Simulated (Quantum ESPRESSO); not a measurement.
## GdS: a ladder in the Hubbard U

Aim: see how far moments and order energies of GdS move with the Hubbard U, and what each rung costs.

Main program and level: Quantum ESPRESSO 7.5; PBE; plane waves with SSSP 1.3 efficiency PBE potentials, no spin-orbit coupling (settings of the first rung).

**1. Set-up**

Symmetry: Fm-3m, No. 225, cubic system. The conventional cell has a = 5.591 Å, b = 5.591 Å, c = 5.591 Å, α = 90.00°, β = 90.00°, γ = 90.00°. Gd has 6 S at 2.80 Å nearest. Nearest to S lie 6 Gd at 2.80 Å. Farther neighbours and most contacts between anions are not listed.

The cell comes from Materials Project 2023-11-01, a database of computed structures, and need not be the stable phase.

**2. Rung 1, start ferro +**

ASE passes magmoms on as starting_magnetization. pw.x reads values of 1 or more as Bohr magnetons; where all are smaller, it reads them as fractions of the valence charge.

pw.py reads:

```python
from ase import Atoms
from ase.calculators.espresso import Espresso, EspressoProfile

atoms = Atoms(['Gd', 'S'],
    cell=[[0.0, 2.7955984, 2.7955984],
         [2.7955984, 0.0, 2.7955984],
         [2.7955984, 2.7955984, 0.0]],
    scaled_positions=[[0.0, 0.0, 0.0],
         [0.5, 0.5, 0.5]],
    pbc=True,
    magmoms=[7.0, 0.0])
input_data = {
    'control': {'calculation': 'scf', 'prefix': 'pwscf', 'outdir': './tmp', 'disk_io': 'nowf'},
    'system': {'ecutwfc': 50.0, 'ecutrho': 400.0, 'nbnd': 22, 'occupations': 'smearing', 'smearing': 'fd', 'degauss': 0.00367493, 'nspin': 2},
    'electrons': {'conv_thr': 4e-09, 'electron_maxstep': 150, 'mixing_beta': 0.3},
}
atoms.calc = Espresso(
    profile=EspressoProfile(command='mpirun -n 2 pw.x -nk 2', pseudo_dir='pseudo'),
    pseudopotentials={'S': 's_pbe_v1.4.uspp.F.UPF', 'Gd': 'Gd.paw.z_18.atompaw.wentzcovitch.v1.2.upf'},
    input_data=input_data,
    kpts=(6, 6, 6),
    koffset=(0, 0, 0))
atoms.get_potential_energy()
energy = atoms.calc.results['free_energy']
print(f'free energy: {energy:.6f} eV')
print('site moments (muB):', atoms.get_magnetic_moments().round(3))
```

Started as:

```sh
OMP_NUM_THREADS=1 python3 pw.py > pw.log
```

What it wrote:

```text
free energy: -9638.311222 eV
site moments (muB): [ 6.812 -0.022]

--- espresso.pwo ---
Program PWSCF v.7.5 starts

Warning: card &CELL ignored
Warning: card &FCP ignored
Warning: card &RISM ignored

     file Gd.paw.z_18.atompaw.wentzcovitch.v1.2.upf: wavefunction(s)  6S 0P 5D 0D 4F 0F renormalized
     Message from routine setup:
     using ibrav=0 with symmetry is DISCOURAGED, use correct ibrav instead

     K-points division:     npool     =       2
     Subspace diagonalization in iterative solution of the eigenvalue problem:

     bravais-lattice index     =            0
     lattice parameter (alat)  =       7.4712  a.u.
     unit-cell volume          =     294.8838 (a.u.)^3
     number of atoms/cell      =            2
     number of atomic types    =            2
     number of electrons       =        24.00
     number of Kohn-Sham states=           22
     kinetic-energy cutoff     =      50.0000  Ry
     charge density cutoff     =     400.0000  Ry
     scf convergence threshold =      4.0E-09
     mixing beta               =       0.3000
     number of iterations used =            8  plain     mixing
     Exchange-correlation=  SLA  PW   PBX  PBC
                           (   1   4   3   4   0   0   0)

     celldm(1)=   7.471171  celldm(2)=   0.000000  celldm(3)=   0.000000
     celldm(4)=   0.000000  celldm(5)=   0.000000  celldm(6)=   0.000000

     crystal axes: (cart. coord. in units of alat)
               a(1) = (   0.000000   0.707107   0.707107 )
               a(2) = (   0.707107   0.000000   0.707107 )
               a(3) = (   0.707107   0.707107   0.000000 )

     reciprocal axes: (cart. coord. in units 2 pi/alat)
               b(1) = ( -0.707107  0.707107  0.707107 )
               b(2) = (  0.707107 -0.707107  0.707107 )
               b(3) = (  0.707107  0.707107 -0.707107 )

     PseudoPot. # 1 for Gd read from file:
     Gd.paw.z_18.atompaw.wentzcovitch.v1.2.upf
     Pseudo is Projector augmented-wave + core cor, Zval = 18.0

     PseudoPot. # 2 for S  read from file:
     s_pbe_v1.4.uspp.F.UPF
     Pseudo is Ultrasoft + core correction, Zval =  6.0

     atomic species   valence    mass     pseudopotential
     Gd               18.00   157.25000     Gd( 1.00)
     S                 6.00    32.06000     S ( 1.00)

     Starting magnetic structure
     atomic species   magnetization
     Gd              0.389
     S               0.000

     48 Sym. Ops., with inversion, found

   Cartesian axes

     site n.     atom                  positions (alat units)
         1        Gd     tau(   1) = (   0.0000000   0.0000000   0.0000000  )
         2        S      tau(   2) = (   0.7071068   0.7071068   0.7071068  )

     number of k points=    16  Fermi-Dirac smearing, width (Ry)=  0.0037
                       cart. coord. in units 2pi/alat
        k(    1) = (   0.0000000   0.0000000   0.0000000), wk =   0.0046296
        k(    2) = (   0.1178511   0.1178511  -0.1178511), wk =   0.0370370
        k(    3) = (   0.2357023   0.2357023  -0.2357023), wk =   0.0370370
        k(    4) = (  -0.3535534  -0.3535534   0.3535534), wk =   0.0185185
        k(    5) = (   0.2357023   0.0000000  -0.0000000), wk =   0.0277778
        [... 11 further k-points ...]

     Dense  grid:    39885 G-vectors     FFT dimensions: (  48,  48,  48)

     Smooth grid:    14163 G-vectors     FFT dimensions: (  36,  36,  36)

     Generating pointlists ...
     new r_m :   0.2917 (alat units)  2.1792 (a.u.) for type    1
     new r_m :   0.2917 (alat units)  2.1792 (a.u.) for type    2

     Initial potential from superposition of free atoms

     starting charge      23.9948, renormalised to      24.0000
     Starting wfcs are   36 randomized atomic wfcs
     Checking if some PAW data can be deallocated...

     Self-consistent Calculation

     iteration #  1     ecut=    50.00 Ry     beta= 0.30
     Davidson diagonalization with overlap
     ethr =  1.00E-02,  avg # of iterations =  6.8

     total energy              =    -708.13772217 Ry
     estimated scf accuracy    <       0.38625971 Ry

     total magnetization       =     6.25 Bohr mag/cell
     absolute magnetization    =     6.44 Bohr mag/cell

     iteration #  2     ecut=    50.00 Ry     beta= 0.30
     Davidson diagonalization with overlap
     ethr =  1.61E-03,  avg # of iterations =  2.9

     total energy              =    -708.29005213 Ry
     estimated scf accuracy    <       0.38416240 Ry

     total magnetization       =     7.15 Bohr mag/cell
     absolute magnetization    =     7.30 Bohr mag/cell

     [... further iterations left out ...]

     iteration # 16     ecut=    50.00 Ry     beta= 0.30
     Davidson diagonalization with overlap
     ethr =  1.90E-09,  avg # of iterations =  2.2

     total energy              =    -708.40287064 Ry
     estimated scf accuracy    <       0.00000011 Ry

     total magnetization       =     6.90 Bohr mag/cell
     absolute magnetization    =     6.95 Bohr mag/cell

     iteration # 17     ecut=    50.00 Ry     beta= 0.30
     Davidson diagonalization with overlap
     ethr =  4.74E-10,  avg # of iterations =  3.1

     Magnetic moment per site  (integrated on atomic sphere of radius R)
     atom   1 (R=0.292)  charge= 15.2324  magn=  6.8123
     atom   2 (R=0.292)  charge=  5.2263  magn= -0.0224

     End of self-consistent calculation

     [... lines left out ...]
     the Fermi energy is    13.6754 ev

!    total energy              =    -708.40287065 Ry
     estimated scf accuracy    <          3.5E-09 Ry
     smearing contrib. (-TS)   =      -0.00096614 Ry
     internal energy E=F+TS    =    -708.40190451 Ry

     The total energy is F=E-TS. E is the sum of the following terms:
     one-electron contribution =     -97.71088225 Ry
     hartree contribution      =      65.55908045 Ry
     xc contribution           =     -32.22731715 Ry
     ewald contribution        =    -178.49355250 Ry
     one-center paw contrib.   =    -465.52923306 Ry

     total magnetization       =     6.90 Bohr mag/cell
     absolute magnetization    =     6.95 Bohr mag/cell

     convergence has been achieved in  17 iterations

=------------------------------------------------------------------------------=
   JOB DONE.
=------------------------------------------------------------------------------=
```

Run time: 47 s. Hardware: 2 MPI ranks of Arm Neoverse V2, shared host; peak memory 0.6 GiB.

Spin moment in the atom's sphere by atom:

```csv
atom,spin moment in the atom's sphere (μB)
Gd1,6.81
S2,-0.02
```

Numbers from this step:

| Item | Value |
| --- | --- |
| magnetization | 6.898 μB |
| final state | ferromagnetic |

**3. Rung 1, start antiferro q=(0,0,1/2) +-**

The wavevector q is in fractions of the reciprocal vectors of the crystal's primitive cell, as the cells of these inputs are built from it; moments change sign between cells as cos(2π q·R).

pw.py reads:

```python
from ase import Atoms
from ase.calculators.espresso import Espresso, EspressoProfile

atoms = Atoms(['Gd', 'Gd', 'S', 'S'],
    cell=[[0.0, 2.7955984, 2.7955984],
         [2.7955984, 0.0, 2.7955984],
         [5.59119679, 5.59119679, 0.0]],
    scaled_positions=[[0.0, 0.0, 0.0],
         [0.0, 0.0, 0.5],
         [0.5, 0.5, 0.25],
         [0.5, 0.5, 0.75]],
    pbc=True,
    magmoms=[7.0, -7.0, 0.0, 0.0])
input_data = {
    'control': {'calculation': 'scf', 'prefix': 'pwscf', 'outdir': './tmp', 'disk_io': 'nowf'},
    'system': {'ecutwfc': 50.0, 'ecutrho': 400.0, 'nbnd': 33, 'occupations': 'smearing', 'smearing': 'fd', 'degauss': 0.00367493, 'nspin': 2},
    'electrons': {'conv_thr': 8e-09, 'electron_maxstep': 150, 'mixing_beta': 0.3},
}
atoms.calc = Espresso(
    profile=EspressoProfile(command='mpirun -n 2 pw.x -nk 2', pseudo_dir='pseudo'),
    pseudopotentials={'S': 's_pbe_v1.4.uspp.F.UPF', 'Gd': 'Gd.paw.z_18.atompaw.wentzcovitch.v1.2.upf'},
    input_data=input_data,
    kpts=(6, 6, 3),
    koffset=(0, 0, 0))
atoms.get_potential_energy()
energy = atoms.calc.results['free_energy']
print(f'free energy: {energy:.6f} eV')
print('site moments (muB):', atoms.get_magnetic_moments().round(3))
```

espresso.pwi reads:

```
&CONTROL
   calculation      = 'scf'
   outdir           = './tmp'
   prefix           = 'pwscf'
   disk_io          = 'nowf'
   pseudo_dir       = 'pseudo'
/
&SYSTEM
   nbnd             = 33
   ecutwfc          = 50.0
   ecutrho          = 400.0
   occupations      = 'smearing'
   degauss          = 0.00367493
   smearing         = 'fd'
   nspin            = 2
   starting_magnetization(1) = 7.0
   starting_magnetization(2) = -7.0
   starting_magnetization(3) = 0.0
   ntyp             = 3
   nat              = 4
   ibrav            = 0
/
&ELECTRONS
   electron_maxstep = 150
   conv_thr         = 8e-09
   mixing_beta      = 0.3
/
&IONS
/
&CELL
/
&FCP
/
&RISM
/
ATOMIC_SPECIES
Gd  157.25 Gd.paw.z_18.atompaw.wentzcovitch.v1.2.upf
Gd1 157.25 Gd.paw.z_18.atompaw.wentzcovitch.v1.2.upf
S  32.06 s_pbe_v1.4.uspp.F.UPF

K_POINTS automatic
6 6 3  0 0 0

CELL_PARAMETERS angstrom
0.00000000000000 2.79559840000000 2.79559840000000
2.79559840000000 0.00000000000000 2.79559840000000
5.59119679000000 5.59119679000000 0.00000000000000

ATOMIC_POSITIONS angstrom
Gd  0.0000000000 0.0000000000 0.0000000000  
Gd1 2.7955983950 2.7955983950 0.0000000000  
S  2.7955983975 2.7955983975 2.7955984000  
S  5.5911967925 5.5911967925 2.7955984000
```

Started as:

```sh
OMP_NUM_THREADS=1 python3 pw.py > pw.log
```

What it wrote:

```text
     [... lines left out ...]
free energy: -19276.697199 eV
site moments (muB): [ 6.854 -6.854 -0.    -0.   ]
--- espresso.pwo ---
Program PWSCF v.7.5 starts
     [... lines left out ...]
     number of atoms/cell      =            4
     [... lines left out ...]
     number of electrons       =        48.00
     number of Kohn-Sham states=           33
     kinetic-energy cutoff     =      50.0000  Ry
     charge density cutoff     =     400.0000  Ry
     scf convergence threshold =      8.0E-09
     [... lines left out ...]
     12 Sym. Ops., with inversion, found
     [... lines left out ...]
     number of k points=    16  Fermi-Dirac smearing, width (Ry)=  0.0037
     [... lines left out ...]
     iteration # 26     ecut=    50.00 Ry     beta= 0.30
     [... lines left out ...]
     Magnetic moment per site  (integrated on atomic sphere of radius R)
     atom   1 (R=0.292)  charge= 15.2361  magn=  6.8538
     atom   2 (R=0.292)  charge= 15.2362  magn= -6.8537
     atom   3 (R=0.292)  charge=  5.2253  magn= -0.0000
     atom   4 (R=0.292)  charge=  5.2253  magn= -0.0000
     [... lines left out ...]
     the Fermi energy is    13.7196 ev
!    total energy              =   -1416.81123563 Ry
     estimated scf accuracy    <          2.2E-09 Ry
     smearing contrib. (-TS)   =      -0.00123510 Ry
     [... lines left out ...]
     total magnetization       =     0.00 Bohr mag/cell
     absolute magnetization    =    14.15 Bohr mag/cell
     convergence has been achieved in  26 iterations
```

The job ended after 3.4 min (2 MPI ranks; peak memory 1.1 GiB).

Spin moment in the atom's sphere by atom:

```csv
atom,spin moment in the atom's sphere (μB)
Gd1,6.85
Gd2,-6.85
S3,0.00
S4,0.00
```

Numbers from this step:

* magnetization: 0 μB
* final state: antiferromagnetic

**4. Rung 2, start ferro +**

pw.in reads:

```
&CONTROL
  calculation = 'scf'
  prefix = 'pwscf'
  outdir = './tmp'
  pseudo_dir = './pseudo'
  disk_io = 'nowf'
/
&SYSTEM
  ibrav = 0
  celldm(1) = 8
  nat = 2
  ntyp = 2
  ecutwfc = 50
  ecutrho = 400
  nbnd = 22
  occupations = 'smearing'
  smearing = 'fd'
  degauss = 0.00367493
  nspin = 2
  starting_magnetization(1) = 0.3889
  starting_magnetization(2) = 0
/
&ELECTRONS
  conv_thr = 4d-09
  electron_maxstep = 150
  mixing_beta = 0.3
/
ATOMIC_SPECIES
Gd    157.2500 Gd.paw.z_18.atompaw.wentzcovitch.v1.2.upf
S      32.0600 s_pbe_v1.4.uspp.F.UPF
CELL_PARAMETERS alat
   0.0000000000000    0.6603644154313    0.6603644154313
   0.6603644154313    0.0000000000000    0.6603644154313
   0.6603644154313    0.6603644154313    0.0000000000000
ATOMIC_POSITIONS crystal
Gd      0.0000000000    0.0000000000    0.0000000000
S       0.5000000000    0.5000000000    0.5000000000
K_POINTS automatic
6 6 6 0 0 0
HUBBARD {atomic}
U Gd-4f 1.5000
```

Started as:

```sh
OMP_NUM_THREADS=1 mpirun -n 2 pw.x -nk 2 -in pw.in > pw.out
```

What it wrote:

```text
     [... lines left out ...]
Program PWSCF v.7.5 starts
     [... lines left out ...]
     number of atoms/cell      =            2
     [... lines left out ...]
     number of electrons       =        24.00
     number of Kohn-Sham states=           22
     kinetic-energy cutoff     =      50.0000  Ry
     charge density cutoff     =     400.0000  Ry
     scf convergence threshold =      4.0E-09
     [... lines left out ...]
     48 Sym. Ops., with inversion, found
     [... lines left out ...]
     number of k points=    16  Fermi-Dirac smearing, width (Ry)=  0.0037
     [... lines left out ...]
     iteration # 16     ecut=    50.00 Ry     beta= 0.30
     [... lines left out ...]
     Magnetic moment per site  (integrated on atomic sphere of radius R)
     atom   1 (R=0.272)  charge= 15.2099  magn=  6.9002
     atom   2 (R=0.272)  charge=  5.2276  magn= -0.0301
     [... lines left out ...]
     Tr[ns(  1)] (up, down, total) =   7.00757  0.15482  7.16240
     [... lines left out ...]
     the Fermi energy is    13.8655 ev
!    total energy              =    -708.39291816 Ry
     estimated scf accuracy    <          9.1E-11 Ry
     smearing contrib. (-TS)   =      -0.00055014 Ry
     [... lines left out ...]
     total magnetization       =     6.98 Bohr mag/cell
     absolute magnetization    =     7.04 Bohr mag/cell
     convergence has been achieved in  16 iterations
```

It took 46 s on 2 MPI ranks; peak memory 0.53 GiB; 91 s of CPU time.

Read from the output:

| Quantity | Value |
| --- | --- |
| magnetization | 6.98 μB |
| final state | ferromagnetic |
| largest moment | 6.900 μB |

**5. Rung 2, start antiferro q=(0,0,1/2) +-**

pw.in reads:

```
&CONTROL
  calculation = 'scf'
  prefix = 'pwscf'
  outdir = './tmp'
  pseudo_dir = './pseudo'
  disk_io = 'nowf'
/
&SYSTEM
  ibrav = 0
  celldm(1) = 8
  nat = 4
  ntyp = 3
  ecutwfc = 50
  ecutrho = 400
  nbnd = 33
  occupations = 'smearing'
  smearing = 'fd'
  degauss = 0.00367493
  nspin = 2
  starting_magnetization(1) = 0.3889
  starting_magnetization(2) = -0.3889
  starting_magnetization(3) = 0
/
&ELECTRONS
  conv_thr = 8d-09
  electron_maxstep = 150
  mixing_beta = 0.3
/
ATOMIC_SPECIES
Gd1   157.2500 Gd.paw.z_18.atompaw.wentzcovitch.v1.2.upf
Gd2   157.2500 Gd.paw.z_18.atompaw.wentzcovitch.v1.2.upf
S      32.0600 s_pbe_v1.4.uspp.F.UPF
CELL_PARAMETERS alat
   0.0000000000000    0.6603644154313    0.6603644154313
   0.6603644154313    0.0000000000000    0.6603644154313
   1.3207288308625    1.3207288308625    0.0000000000000
ATOMIC_POSITIONS crystal
Gd1     0.0000000000    0.0000000000    0.0000000000
Gd2     0.0000000000    0.0000000000    0.5000000000
S       0.5000000000    0.5000000000    0.2500000000
S       0.5000000000    0.5000000000    0.7500000000
K_POINTS automatic
6 6 3 0 0 0
HUBBARD {atomic}
U Gd1-4f 1.5000
U Gd2-4f 1.5000
```

What it wrote:

```text
     [... lines left out ...]
Program PWSCF v.7.5 starts
     [... lines left out ...]
     number of atoms/cell      =            4
     [... lines left out ...]
     number of electrons       =        48.00
     number of Kohn-Sham states=           33
     kinetic-energy cutoff     =      50.0000  Ry
     charge density cutoff     =     400.0000  Ry
     scf convergence threshold =      8.0E-09
     [... lines left out ...]
     12 Sym. Ops., with inversion, found
     [... lines left out ...]
     number of k points=    16  Fermi-Dirac smearing, width (Ry)=  0.0037
     [... lines left out ...]
     iteration # 24     ecut=    50.00 Ry     beta= 0.30
     [... lines left out ...]
     Magnetic moment per site  (integrated on atomic sphere of radius R)
     atom   1 (R=0.272)  charge= 15.2134  magn=  6.9577
     atom   2 (R=0.272)  charge= 15.2134  magn= -6.9577
     atom   3 (R=0.272)  charge=  5.2264  magn=  0.0000
     atom   4 (R=0.272)  charge=  5.2264  magn=  0.0000
     [... lines left out ...]
     Tr[ns(  1)] (up, down, total) =   7.00738  0.15582  7.16320
     [... lines left out ...]
     Tr[ns(  2)] (up, down, total) =   0.15582  7.00738  7.16320
     [... lines left out ...]
     the Fermi energy is    13.8303 ev
!    total energy              =   -1416.79088431 Ry
     estimated scf accuracy    <          6.6E-10 Ry
     smearing contrib. (-TS)   =      -0.00080937 Ry
     [... lines left out ...]
     total magnetization       =    -0.00 Bohr mag/cell
     absolute magnetization    =    14.39 Bohr mag/cell
     convergence has been achieved in  24 iterations
```

It took 3.2 min on 2 MPI ranks; peak memory 1 GiB; 6.5 min of CPU time.

This step gave:

* magnetization: 0 μB
* final state: antiferromagnetic
* largest moment: 6.958 μB

**6. Rung 3, start ferro +**

pw.in reads:

```
&CONTROL
  calculation = 'scf'
  prefix = 'pwscf'
  outdir = './tmp'
  pseudo_dir = './pseudo'
  disk_io = 'nowf'
/
&SYSTEM
  ibrav = 0
  celldm(1) = 8
  nat = 2
  ntyp = 2
  ecutwfc = 50
  ecutrho = 400
  nbnd = 22
  occupations = 'smearing'
  smearing = 'fd'
  degauss = 0.00367493
  nspin = 2
  starting_magnetization(1) = 0.3889
  starting_magnetization(2) = 0
/
&ELECTRONS
  conv_thr = 4d-09
  electron_maxstep = 150
  mixing_beta = 0.3
/
ATOMIC_SPECIES
Gd    157.2500 Gd.paw.z_18.atompaw.wentzcovitch.v1.2.upf
S      32.0600 s_pbe_v1.4.uspp.F.UPF
CELL_PARAMETERS alat
   0.0000000000000    0.6603644154313    0.6603644154313
   0.6603644154313    0.0000000000000    0.6603644154313
   0.6603644154313    0.6603644154313    0.0000000000000
ATOMIC_POSITIONS crystal
Gd      0.0000000000    0.0000000000    0.0000000000
S       0.5000000000    0.5000000000    0.5000000000
K_POINTS automatic
6 6 6 0 0 0
HUBBARD {atomic}
U Gd-4f 3.0000
```

What it wrote:

```text
     [... lines left out ...]
Program PWSCF v.7.5 starts
     [... lines left out ...]
     number of atoms/cell      =            2
     [... lines left out ...]
     number of electrons       =        24.00
     number of Kohn-Sham states=           22
     kinetic-energy cutoff     =      50.0000  Ry
     charge density cutoff     =     400.0000  Ry
     scf convergence threshold =      4.0E-09
     [... lines left out ...]
     48 Sym. Ops., with inversion, found
     [... lines left out ...]
     number of k points=    16  Fermi-Dirac smearing, width (Ry)=  0.0037
     [... lines left out ...]
     iteration # 12     ecut=    50.00 Ry     beta= 0.30
     [... lines left out ...]
     Magnetic moment per site  (integrated on atomic sphere of radius R)
     atom   1 (R=0.272)  charge= 15.1947  magn=  6.9691
     atom   2 (R=0.272)  charge=  5.2285  magn= -0.0379
     [... lines left out ...]
     Tr[ns(  1)] (up, down, total) =   7.00890  0.09391  7.10282
     [... lines left out ...]
     the Fermi energy is    13.9923 ev
!    total energy              =    -708.38678799 Ry
     estimated scf accuracy    <          3.0E-09 Ry
     smearing contrib. (-TS)   =      -0.00036941 Ry
     [... lines left out ...]
     total magnetization       =     7.05 Bohr mag/cell
     absolute magnetization    =     7.13 Bohr mag/cell
     convergence has been achieved in  12 iterations
```

Wall time 36 s (2 MPI ranks); peak memory 0.53 GiB; 71 s of CPU time.

Numbers from this step:

* magnetization: 7.055 μB
* final state: ferromagnetic
* largest moment: 6.969 μB

(Part 1 of 3 ends here.)

[Logs and program files are shortened in this print: banners, set-up blocks, solver, clock and traceback lines can be left out without a mark of their own.]

[Logs are printed without paths, hosts, clocks, repeated set-up lines and the standing remarks that a program may print on its own settings, such as how far it seeks lower states.]

[Hosts, paths, dates, database ids (printed as entryN), source tags and the programs' standing remarks are cut or masked in the printed files.]

[Where a cell is said to come from a database of computed structures, the database is the Materials Project.]
